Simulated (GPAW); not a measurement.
**Ag3SI (R32): the S K absorption edge**

Aim: the near-edge shape at the S K edge of Ag3SI (R32), and what the core hole does to it.

Main program and level: GPAW 26.7.0; X-ray absorption from dipole matrix elements to empty bands, plane-wave PAW LDA.

**1. Set-up**

The structure is trigonal, space group R32 (No. 155). Conventional cell: a = 7.132 Å, b = 7.132 Å, c = 8.505 Å, α = 90.00°, β = 90.00°, γ = 120.00°. Nearest to I lie 9 Ag at 3.01 to 3.55 Å. Nearest to Ag lie 2 S at 2.56 Å and 3 I at 3.01 to 3.55 Å and 2 Ag at 3.04 Å. Nearest to S lie 6 Ag at 2.56 Å. Farther neighbours and most contacts between anions are not listed.

Structure file:

```
I Ag S
1.0
     3.56581    2.05872    2.83498
    -3.56581    2.05872    2.83498
     0.00000   -4.11744    2.83498
I Ag S
1 3 1
Direct
  0.50000 0.50000 0.50000
  0.50000 0.92197 0.07803
  0.92197 0.07803 0.50000
  0.07803 0.50000 0.92197
  0.00000 0.00000 0.00000
```

**2. Ground state of the crystal**

A plain self-consistent run shows whether there is a gap, which decides the set-up of the core-hole run.

The input, scf.py:

```python
import numpy as np
from ase import Atoms
from ase.parallel import parprint, paropen
from gpaw import GPAW, PW, FermiDirac, Mixer, MixerDif, setup_paths
from gpaw.test import gen
setup_paths.insert(0, '.')
gen('S', name='nch1s', xcname='LDA', corehole=(1, 0, 0), write_xml=True)
from gpaw.mpi import world
world.barrier()

atoms = Atoms('IAg3S',
    cell=[[3.56580802, 2.05872022, 2.83497592],
     [-3.56580802, 2.05872022, 2.83497592],
     [0, -4.11744044, 2.83497592]],
    scaled_positions=[[0.5, 0.5, 0.5],
     [0.5, 0.921966, 0.078034],
     [0.921966, 0.078034, 0.5],
     [0.078034, 0.5, 0.921966],
     [0, 0, 0]],
    pbc=True)
atoms.calc = calc = GPAW(legacy_gpaw=True, mode=PW(430, force_complex_dtype=True), xc='LDA', setups={4: 'nch1s'},
    kpts={'size': (5, 5, 5), 'gamma': True}, occupations=FermiDirac(0.05),
    charge=0, mixer=Mixer(0.1, 5, 50), maxiter=150,
    convergence={'density': 0.0001, 'eigenstates': 1e-6}, txt='scf.txt')
energy = atoms.get_potential_energy() + calc.get_reference_energy()
ef = calc.get_fermi_level()
out = dict(energy=energy, fermi=ef, forces=atoms.get_forces().tolist())
parprint(f'all-electron energy {energy:.4f} eV, Fermi level {ef:.4f} eV')
ev = np.array([[calc.get_eigenvalues(k, s) for k in range(len(calc.get_ibz_k_points()))] for s in range(calc.get_number_of_spins())])
out['homo'], out['lumo'], out['counts'] = ev[ev < ef].max(), ev[ev > ef].min(), sorted(set((ev < ef).sum((0, 2)).tolist()))
out['filled'] = (ev[:, 0] < ef).sum(1).tolist()
import json
with paropen('out.json', 'w') as f:
    json.dump(out, f)
```

The run is started by

```
$ OMP_NUM_THREADS=1 mpirun -n 4 gpaw python scf.py
```

Numbers of over 12 decimals in the logs are rounded to 6 here.

The program printed:

```text
Input parameters:
  convergence: {density: 0.0001,
                eigenstates: 1e-06}
  kpts: {gamma: True,
         size: (5, 5, 5)}
  maxiter: 150
  mixer: {backend: pulay,
          beta: 0.1,
          method: separate,
          nmaxold: 5,
          weight: 50}
  mode: {ecut: 430.0,
         force_complex_dtype: True,
         name: pw}
  occupations: {fixmagmom: False,
                name: fermi-dirac,
                width: 0.05}
  setups: {4: nch1s}

Initialize ...

[... PAW data sets ...]

Reference energy: -637601.665933  # eV

Spin-paired calculation

[... convergence settings ...]
Symmetries present (total): 6
  [... symmetry matrices ...]

125 k-points: 5 x 5 x 5 Monkhorst-Pack grid
19 k-points in the irreducible part of the Brillouin zone
       k-points in crystal coordinates                weights
   0:     0.00000000    0.00000000    0.00000000          1/125
   1:     0.20000000    0.00000000   -0.20000000          6/125
   2:     0.20000000    0.00000000    0.00000000          6/125
   3:     0.20000000    0.20000000   -0.20000000          6/125
   4:     0.20000000    0.20000000    0.00000000          6/125
   5:     0.20000000    0.20000000    0.20000000          2/125
   6:     0.40000000   -0.20000000   -0.20000000          6/125
   7:     0.40000000    0.00000000   -0.40000000          6/125
   8:     0.40000000    0.00000000   -0.20000000         12/125
   9:     0.40000000    0.00000000    0.00000000          6/125
          ...
  18:     0.40000000    0.40000000    0.40000000          2/125

Wave functions: Plane wave expansion
  Cutoff energy: 430.000 eV
  Number of coefficients (min, max): 2503, 2543
  Pulay-stress correction: 0.000000 eV/Ang^3 (de/decut=0.000000)
  Using FFTW library
  Wavefunction extrapolation:
    Improved wavefunction reuse through dual PAW basis

Occupation numbers: Fermi-Dirac:
  width: 0.0500  # eV

Eigensolver
   Davidson(niter=2)

Densities:
  Coarse grid: 24*24*24 grid
  Fine grid: 48*48*48 grid
  Total Charge: 0.000000

Density mixing:
  Method: separate
  Backend: pulay
  Linear mixing parameter: 0.1
  old densities: 5
  Width of damping distribution: 1.1
  Damping of long wavelength oscillations: 50

[... Hamiltonian set-up ...]
Number of atoms: 5
Number of atomic orbitals: 44
Number of bands in calculation: 43
Number of valence electrons: 64
Bands to converge: occupied

... initialized

Initializing position-dependent things.

Density initialized from atomic densities
Creating initial wave functions:
  43 bands from LCAO basis set

           Ag
             I      Ag

       Ag

             S

Atomic positions and initial magnetic moments

Positions:
   0 I      0.000000    0.000000    4.252464    ( 0.0000,  0.0000,  0.0000)
   1 Ag    -1.504650    2.606130    4.252464    ( 0.0000,  0.0000,  0.0000)
   2 Ag     3.009299    0.000000    4.252464    ( 0.0000,  0.0000,  0.0000)
   3 Ag    -1.504650   -2.606130    4.252464    ( 0.0000,  0.0000,  0.0000)
   4 S      0.000000    0.000000    0.000000    ( 0.0000,  0.0000,  0.0000)

Unit cell:
           periodic     x           y           z      points  spacing
  1. axis:    yes    3.565808    2.058720    2.834976    24     0.2082
  2. axis:    yes   -3.565808    2.058720    2.834976    24     0.2082
  3. axis:    yes    0.000000   -4.117440    2.834976    24     0.2082

  Lengths:   4.999040   4.999040   4.999040
  Angles:   91.007858  91.007858  91.007858

Effective grid spacing dv^(1/3) = 0.2083

iter:   1   -18.728080
iter:   2   -18.444141   -1.92  -1.63
iter:   3   -18.124161   -2.03  -1.70
iter:   4   -18.169318   -2.97  -1.92
iter:   5   -18.098628   -2.77  -1.92
iter:   6   -18.096506   -3.82  -2.84
iter:   7   -18.096473c  -5.06  -3.09
iter:   8   -18.096336c  -5.47  -3.42
iter:   9   -18.096348c  -5.76  -3.56
iter:  10   -18.096331c  -6.44c -3.93
iter:  11   -18.096331c  -7.32c -4.03c

Converged after 11 iterations.

Dipole moment: (-0.000000, 0.000000, 0.000000) |e|*Ang

Energy contributions relative to reference atoms: (reference = -637601.665933)

Kinetic:         +1.177783
Potential:       -4.616856
External:        +0.000000
XC:             -14.933629
Entropy (-ST):   -0.001826
Local:           +0.277285
SIC:             +0.000000
--------------------------
Free energy:    -18.097244
Extrapolated:   -18.096331

Showing only first 2 kpts
 Kpt  Band  Eigenvalues  Occupancy
  0    30      3.54404    2.00000
  0    31      3.54404    2.00000
  0    32      4.32253    0.78824
  0    33      6.14580    0.00000

  1    30      3.25796    2.00000
  1    31      3.63490    2.00000
  1    32      5.85202    0.00000
  1    33      6.68014    0.00000

Fermi level: 4.30103

Gap: 0.123 eV
Transition (v -> c):
  (s=0, k=5, n=31, [0.20, 0.20, 0.20]) -> (s=0, k=0, n=32, [0.00, 0.00, 0.00])
Direct/indirect transitions are different
Direct gap: 0.778 eV
Transition at: (s=0, k=0, n=31, [0.00, 0.00, 0.00])

Forces in eV/Ang:
  0 I     0.00000    0.00000   -0.00000
  1 Ag    0.08880   -0.15381    0.00000
  2 Ag   -0.17760    0.00000    0.00000
  3 Ag    0.08880    0.15381    0.00000
  4 S    -0.00000    0.00000   -0.00000
Scalar-relativistic atomic LDA calculation for S (Sulfur, Z=16)
Core hole in 1s state (1s occupation: 2.0)
450 radial gridpoints.
|------------------------------------------------|
|------------------------------------------------|
[... the atom generator's iteration count ...]

Energy contributions:
-------------------------
Kinetic:     +398.923399
XC:           -24.210329
Potential:   -772.509196
-------------------------
Total:       -397.796126

state      eigenvalue         ekin         rmax
-----------------------------------------------
1s^2.0 :   -88.078630   121.519046        0.063
2s^2.0 :    -7.745453    18.438857        0.389
2p^6.0 :    -5.751715    17.606302        0.325
3s^2.0 :    -0.634959     2.788351        1.406
3p^4.0 :    -0.261139     1.948270        1.598
-----------------------------------------------
(units: Bohr and Hartree)

Generating PAW setup
Kinetic energy of the core from tauc = 386.637961197899
Cutoffs:
rc(s)=1.840
rc(p)=1.850
rc(d)=1.700
rc(vbar)=1.720
rc(comp)=1.430
rc(nct)=1.850

Kinetic energy of the core states: 385.553617
Charge: 0.0
Core electrons: 10.0
Valence electrons: 6.0
Pseudo-core charge: 0.059824
Shape function alpha=4.890
Pseudo-electron charge 6.430847
state    eigenvalue         norm
--------------------------------
3s(2) :    -0.634959     1.191395
*s    :     0.365041
3p(4) :    -0.261139     0.997058
*p    :     0.738861
*d    :     0.000000
--------------------------------

Diagonalizing with gridspacing h=0.050

state   all-electron     PAW
-------------------------------
3s:      -0.634959    -0.635587
3p:      -0.261139    -0.261554
*d:                    0.043150
*f:                    0.074695
-------------------------------
all-electron energy -637619.7623 eV, Fermi level 4.3010 eV
```

The job ended after 7.4 s (4 MPI ranks of AMD EPYC 9R14 (Zen 4), shared host; peak memory 0.2 GiB).

The mesh shows a gap of only 0.12 eV, so the system is treated as a metal and the core electron is put at the Fermi level (neutral cell).

**3. Spectrum without a core hole, S atom 5**

This cheap baseline ignores the attraction of the hole: it shows the absorber's empty states as they are in the ground state. The data set with a hole of occupation 0 only carries the core orbital.

The absorber has 6 Ag at 2.56 Å (6-fold, site symmetry 32).

The input, xas.py:

```python
import numpy as np
from ase import Atoms
from ase.parallel import parprint, paropen
from gpaw import GPAW, PW, FermiDirac, Mixer, MixerDif, setup_paths
from gpaw.test import gen
setup_paths.insert(0, '.')
gen('S', name='nch1s', xcname='LDA', corehole=(1, 0, 0), write_xml=True)
from gpaw.mpi import world
world.barrier()

atoms = Atoms('IAg3S',
    cell=[[3.56580802, 2.05872022, 2.83497592],
     [-3.56580802, 2.05872022, 2.83497592],
     [0, -4.11744044, 2.83497592]],
    scaled_positions=[[0.5, 0.5, 0.5],
     [0.5, 0.921966, 0.078034],
     [0.921966, 0.078034, 0.5],
     [0.078034, 0.5, 0.921966],
     [0, 0, 0]],
    pbc=True)
atoms.calc = calc = GPAW(legacy_gpaw=True, mode=PW(430, force_complex_dtype=True), xc='LDA', setups={4: 'nch1s'},
    kpts={'size': (7, 7, 7), 'gamma': True}, occupations=FermiDirac(0.1),
    charge=0, mixer=Mixer(0.1, 5, 50), maxiter=150,
    convergence={'density': 0.0001, 'eigenstates': 1e-6}, txt='scf.txt')
energy = atoms.get_potential_energy() + calc.get_reference_energy()
ef = calc.get_fermi_level()
out = dict(energy=energy, fermi=ef, forces=atoms.get_forces().tolist())
parprint(f'all-electron energy {energy:.4f} eV, Fermi level {ef:.4f} eV')
ev = np.array([[calc.get_eigenvalues(k, s) for k in range(len(calc.get_ibz_k_points()))] for s in range(calc.get_number_of_spins())])
out['homo'], out['lumo'], out['counts'] = ev[ev < ef].max(), ev[ev > ef].min(), sorted(set((ev < ef).sum((0, 2)).tolist()))
out['filled'] = (ev[:, 0] < ef).sum(1).tolist()

from ase.units import Ha
from gpaw.xas import dipole_matrix_elements
nb = int(calc.get_number_of_electrons() / 2) + 77
top, nb = nb, nb + 8 + nb // 12
nscf = calc.fixed_density(kpts={'size': (5, 5, 5), 'gamma': True}, nbands=nb,
    convergence={'bands': top, 'eigenstates': 5e-3}, maxiter=60, txt='nscf.txt')
cell = atoms.cell.array
ops = [cell.T @ U.T @ np.linalg.inv(cell.T) for U in nscf.wfs.kd.symmetry.op_scc]
E = np.arange(-25, 34, 0.1)
fwhm = np.interp(E, [4, 25], [0.9, 3.5])
Y, X, zero, highest = 0, 0, 1e9, 1e9
for spin in range(nscf.get_number_of_spins()):
    wfs = nscf.wfs
    mine = wfs.bd.get_slice()  # this rank's bands
    A = dipole_matrix_elements(wfs.setups[4])
    eps = np.zeros((wfs.kd.nibzkpts, nb))
    d = np.zeros((3, A.shape[1], wfs.kd.nibzkpts, nb), complex)
    for kpt in wfs.kpt_u:
        if kpt.s == spin and 4 in kpt.P_ani:
            eps[kpt.k, mine] = kpt.eps_n * Ha
            d[:, :, kpt.k, mine] = (kpt.weight * wfs.nspins / 2) ** 0.5 * np.inner(A, kpt.P_ani[4])
    world.sum(eps)
    world.sum(d)
    T = np.einsum('amkn,bmkn->abkn', d, d.conj()).real
    T = sum(np.einsum('ai,ijkn,bj->abkn', R, T, R) for R in ops) / len(ops)
    empty = eps > ef
    zero, highest = min(zero, eps[empty].min()), min(highest, eps[:, top - 1].min())
    lines = [(eps, T, empty)] if spin == 0 else lines + [(eps, T, empty)]
for eps, T, empty in lines:
    f = np.einsum('aakn->akn', T).reshape(3, -1)
    x = eps.ravel() - zero
    w = np.interp(x, E, fwhm) / 2.35482
    g = np.exp(-0.5 * ((E[:, None] - x) / w) ** 2) / (w * (2 * np.pi) ** 0.5)
    Y = Y + (f * empty.ravel()) @ g.T
    X = X + (f * ~empty.ravel()) @ g.T
out.update(E=E.round(2).tolist(), xas=Y.tolist(), xes=X.tolist(), zero=zero, valid=highest - zero, nk=len(eps), nb=nb)
for i in range(0, len(E), 10):
    parprint(f'{E[i]:7.2f}', *(f'{v:10.3e}' for v in Y[:, i]))
import json
with paropen('out.json', 'w') as f:
    json.dump(out, f)
```

The run is started by

```
$ OMP_NUM_THREADS=1 mpirun -n 4 gpaw python xas.py
```

The program printed:

```text
Input parameters:
  convergence: {density: 0.0001,
                eigenstates: 1e-06}
  kpts: {gamma: True,
         size: (7, 7, 7)}
  maxiter: 150
  mixer: {backend: pulay,
          beta: 0.1,
          method: separate,
          nmaxold: 5,
          weight: 50}
  mode: {ecut: 430.0,
         force_complex_dtype: True,
         name: pw}
  occupations: {fixmagmom: False,
                name: fermi-dirac,
[...]
*p    :     0.738861
*d    :     0.000000
--------------------------------

Diagonalizing with gridspacing h=0.050

state   all-electron     PAW
-------------------------------
3s:      -0.634959    -0.635587
3p:      -0.261139    -0.261554
*d:                    0.043150
*f:                    0.074695
-------------------------------
all-electron energy -637619.7631 eV, Fermi level 4.5095 eV
[...]
32.00  2.941e-06  2.941e-06  3.396e-06
  33.00  2.657e-06  2.657e-06  3.390e-06
[key lines of the parts left out:]
Converged after 11 iterations.
Dipole moment: (-0.000000, 0.000000, 0.000000) |e|*Ang
Free energy:    -18.098928
Fermi level: 4.50947
```

The job ended after 20 s (4 MPI ranks; peak memory 0.29 GiB; 79 s of CPU time).

The S K spectrum, S atom 5, no core hole (energy from the lowest empty level; intensity scaled to a mean of 1 over the first 20 eV; polarised curves are means over the symmetry-equivalent atoms):

| E (eV) | isotropic | ε ⊥ c | ε ∥ c |
| --- | --- | --- | --- |
| -2.00 | 0.00 | 0.00 | 0.00 |
| -1.25 | 0.00 | 0.00 | 0.00 |
| -0.50 | 0.04 | 0.04 | 0.03 |
| 0.25 | 0.21 | 0.22 | 0.20 |
| 1.00 | 0.77 | 0.81 | 0.70 |
| 1.75 | 1.53 | 1.69 | 1.20 |
| 2.50 | 1.76 | 1.89 | 1.48 |
| 3.25 | 2.04 | 2.08 | 1.97 |
| 4.00 | 2.22 | 2.25 | 2.15 |
| 4.75 | 1.47 | 1.41 | 1.60 |
| 5.50 | 0.74 | 0.67 | 0.87 |
| 6.25 | 0.79 | 0.68 | 1.01 |
| 7.00 | 1.08 | 1.04 | 1.16 |
| 7.75 | 1.13 | 1.24 | 0.91 |
| 8.50 | 0.90 | 0.98 | 0.74 |
| 9.25 | 0.83 | 0.87 | 0.75 |
| 10.00 | 0.80 | 0.81 | 0.77 |
| 10.75 | 0.93 | 0.95 | 0.88 |
| 11.50 | 1.11 | 1.14 | 1.07 |
| 12.25 | 1.12 | 1.10 | 1.14 |
| 13.00 | 0.94 | 0.90 | 1.01 |
| 13.75 | 0.76 | 0.72 | 0.84 |
| 14.50 | 0.69 | 0.65 | 0.77 |
| 15.25 | 0.66 | 0.62 | 0.74 |
| 16.00 | 0.63 | 0.60 | 0.69 |
| 16.75 | 0.64 | 0.63 | 0.66 |
| 17.50 | 0.69 | 0.70 | 0.68 |
| 18.25 | 0.75 | 0.77 | 0.72 |
| 19.00 | 0.79 | 0.81 | 0.75 |
| 19.75 | 0.80 | 0.82 | 0.77 |
| 20.50 | 0.78 | 0.78 | 0.77 |
| 21.25 | 0.75 | 0.74 | 0.76 |
| 22.00 | 0.73 | 0.72 | 0.77 |
| 22.75 | 0.74 | 0.71 | 0.79 |
| 23.50 | 0.75 | 0.71 | 0.83 |
| 24.25 | 0.76 | 0.72 | 0.84 |
| 25.00 | 0.76 | 0.73 | 0.82 |
| 25.75 | 0.76 | 0.76 | 0.77 |
| 26.50 | 0.79 | 0.82 | 0.73 |
| 27.25 | 0.84 | 0.89 | 0.72 |
| 28.00 | 0.90 | 0.98 | 0.74 |
| 28.75 | 0.96 | 1.05 | 0.77 |
| 29.50 | 0.99 | 1.08 | 0.81 |
| 30.25 | 0.99 | 1.05 | 0.87 |
| 31.00 | 0.97 | 0.98 | 0.94 |
| 31.75 | 0.93 | 0.90 | 1.00 |

Main maxima below 24 eV (height): 4.2 eV (2.27), 7.4 eV (1.18), 11.9 eV (1.14) and 19.6 eV (0.80). A K edge sees empty p states on the absorber.

The same matrix elements for filled bands give the S K emission of S atom 5 (ground-state approximation; energy from the lowest empty level, largest value 1):

```
E (eV)  emission
-24.00      0.00
-23.25      0.00
-22.50      0.00
-21.75      0.00
-21.00      0.00
-20.25      0.00
-19.50      0.00
-18.75      0.00
-18.00      0.00
-17.25      0.00
-16.50      0.00
-15.75      0.00
-15.00      0.00
-14.25      0.00
-13.50      0.00
-12.75      0.00
-12.00      0.00
-11.25      0.00
-10.50      0.00
 -9.75      0.00
 -9.00      0.00
 -8.25      0.00
 -7.50      0.07
 -6.75      0.73
 -6.00      0.97
 -5.25      0.55
 -4.50      0.22
 -3.75      0.26
 -3.00      0.51
 -2.25      0.80
 -1.50      0.68
 -0.75      0.07
  0.00      0.00
  0.75      0.00
  1.50      0.00
  2.25      0.00
  3.00      0.00
```

Emission maxima: -6.2 eV (1.00) and -1.8 eV (0.86).

**4. Supercell without a hole, the energy reference**

The photon energy needs a difference of total energies, so the cell and mesh of the coming hole run are first run without a hole.

scf.py, as its differences from that of step 2:

```diff
@@ -10,14 +10,19 @@
 
-atoms = Atoms('IAg3S',
-    cell=[[3.56580802, 2.05872022, 2.83497592],
-     [-3.56580802, 2.05872022, 2.83497592],
-     [0, -4.11744044, 2.83497592]],
-    scaled_positions=[[0.5, 0.5, 0.5],
-     [0.5, 0.921966, 0.078034],
-     [0.921966, 0.078034, 0.5],
-     [0.078034, 0.5, 0.921966],
-     [0, 0, 0]],
+atoms = Atoms('I2Ag6S2',
+    cell=[[0, -4.11744044, -5.66995185],
+     [3.56580802, -2.05872022, 5.66995185],
+     [-3.56580802, -2.05872022, 5.66995185]],
+    scaled_positions=[[0.75, 0.25, 0.25],
+     [0.25, 0.75, 0.75],
+     [0.328034, 0.828034, 0.25],
+     [0.828034, 0.328034, 0.75],
+     [0.75, 0.671966, 0.828034],
+     [0.25, 0.171966, 0.328034],
+     [0.171966, 0.25, 0.671966],
+     [0.671966, 0.75, 0.171966],
+     [0, 0, 0],
+     [0.5, 0.5, 0.5]],
     pbc=True)
-atoms.calc = calc = GPAW(legacy_gpaw=True, mode=PW(430, force_complex_dtype=True), xc='LDA', setups={4: 'nch1s'},
-    kpts={'size': (5, 5, 5), 'gamma': True}, occupations=FermiDirac(0.05),
+atoms.calc = calc = GPAW(legacy_gpaw=True, mode=PW(430, force_complex_dtype=True), xc='LDA', setups={8: 'nch1s'},
+    kpts={'size': (3, 3, 3), 'gamma': True}, occupations=FermiDirac(0.1),
     charge=0, mixer=Mixer(0.1, 5, 50), maxiter=150,
```

The run is started by

```
$ OMP_NUM_THREADS=1 mpirun -n 4 gpaw python scf.py
```

The program printed:

```text
Input parameters:
  convergence: {density: 0.0001,
                eigenstates: 1e-06}
  kpts: {gamma: True,
         size: (3, 3, 3)}
  maxiter: 150
  mixer: {backend: pulay,
          beta: 0.1,
          method: separate,
          nmaxold: 5,
          weight: 50}
  mode: {ecut: 430.0,
         force_complex_dtype: True,
         name: pw}
  occupations: {fixmagmom: False,
                name: fermi-dirac,
[...]
3s(2) :    -0.634959     1.191395
*s    :     0.365041
3p(4) :    -0.261139     0.997058
*p    :     0.738861
*d    :     0.000000
--------------------------------

Diagonalizing with gridspacing h=0.050

state   all-electron     PAW
-------------------------------
3s:      -0.634959    -0.635587
3p:      -0.261139    -0.261554
*d:                    0.043150
*f:                    0.074695
-------------------------------
all-electron energy -1275239.5163 eV, Fermi level 4.3632 eV
[key lines of the parts left out:]
Converged after 11 iterations.
Dipole moment: (-0.000000, -0.000000, -0.000000) |e|*Ang
Free energy:    -36.197117
Fermi level: 4.36323
```

It took 12 s on 4 MPI ranks; peak memory 0.24 GiB; 45 s of CPU time.

Reference energy: -1275239.516 eV with the cores included.

(Continued in part 2 of 3.)

[Banner, clock and machine lines of the logs are left out without a mark of their own.]

[Logs are printed without paths, hosts, clocks, repeated set-up lines and the standing remarks that a program may print on its own settings, such as how far it seeks lower states.]

[Hosts, paths, dates, database ids (printed as entryN), source tags and the programs' standing remarks are cut or masked in the printed files.]

[Lists of maxima count a maximum above −3 eV only where it reaches 4 % of the highest in the window and stands out from its surroundings by 2 % of it (1.5 % where it reaches 55 %); shoulders and weaker maxima are passed over, and of the rest the first, up to two pre-edge ones and the few strongest are named.]
